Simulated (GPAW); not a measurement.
Two runs on MgTe (Fm-3m).

```xyz
2
Lattice="0.0000 2.9724 2.9724 2.9724 0.0000 2.9724 2.9724 2.9724 0.0000" Properties=species:S:1:pos:R:3 pbc="T T T"
Mg    0.0000    0.0000    0.0000
Te    2.9724    2.9724    2.9724
```

The cell and positions are those that the Materials Project relaxed with its own functionals (PBE, PBE+U or r2SCAN), kept fixed. This is not the form that MgTe usually takes at ambient conditions. Spin-orbit coupling is left out unless a run names it.

The first (GPAW, G0W0 on LDA, PAW, 4×4×4 mesh, 219 bands, screening to 150 eV, Godby-Needs plasmon pole) moved the gap on the mesh from 0.36 eV to 1.13 eV.

Question: What gap does the second give (GPAW, one-shot Hartree-Fock on LDA, PAW, 4×4×4 mesh, static)?

5.74 eV, that is +4.61 eV from the first. Without screening, exchange opens the gap far too much.

The 4×4×4 mesh is coarse for this cell, which bears on the long-range parts of exchange and screening.

Measured cost of this study's runs, whether or not they are used above (GPAW, MgTe, 2 atoms, cutoff 450 eV), all on 4 MPI ranks of Arm Neoverse V1, shared host:

| run | level | k-mesh | bands | screening cutoff | frequencies | wall time |
| --- | --- | --- | --- | --- | --- | --- |
| SCF | LDA | 8×8×8 | – | – | – | 6 s |
| states at fixed density | LDA | 4×4×4 | 481 | – | – | 9.1 s |
| G0W0 | LDA | 4×4×4 | 219 | 150 eV | plasmon pole | 67 s |
| hybrid levels | Hartree-Fock on LDA | 4×4×4 | – | – | – | 4 s |

Each time is that of one step. Some steps read the files of earlier runs, which need not all be listed here.

[Paths, hosts, dates, memory and timing lines, banners, echoed tables and standing remarks are left out of the program output.]

[Logs are printed without paths, hosts, clocks, repeated set-up lines and the standing remarks that a program may print on its own settings, such as how far it seeks lower states.]

[Runs of the session that timed out or met a known fault of the program may be left out.]

[Hosts, paths, dates, database ids (printed as entryN), source tags and the programs' standing remarks are cut or masked in the printed files.]
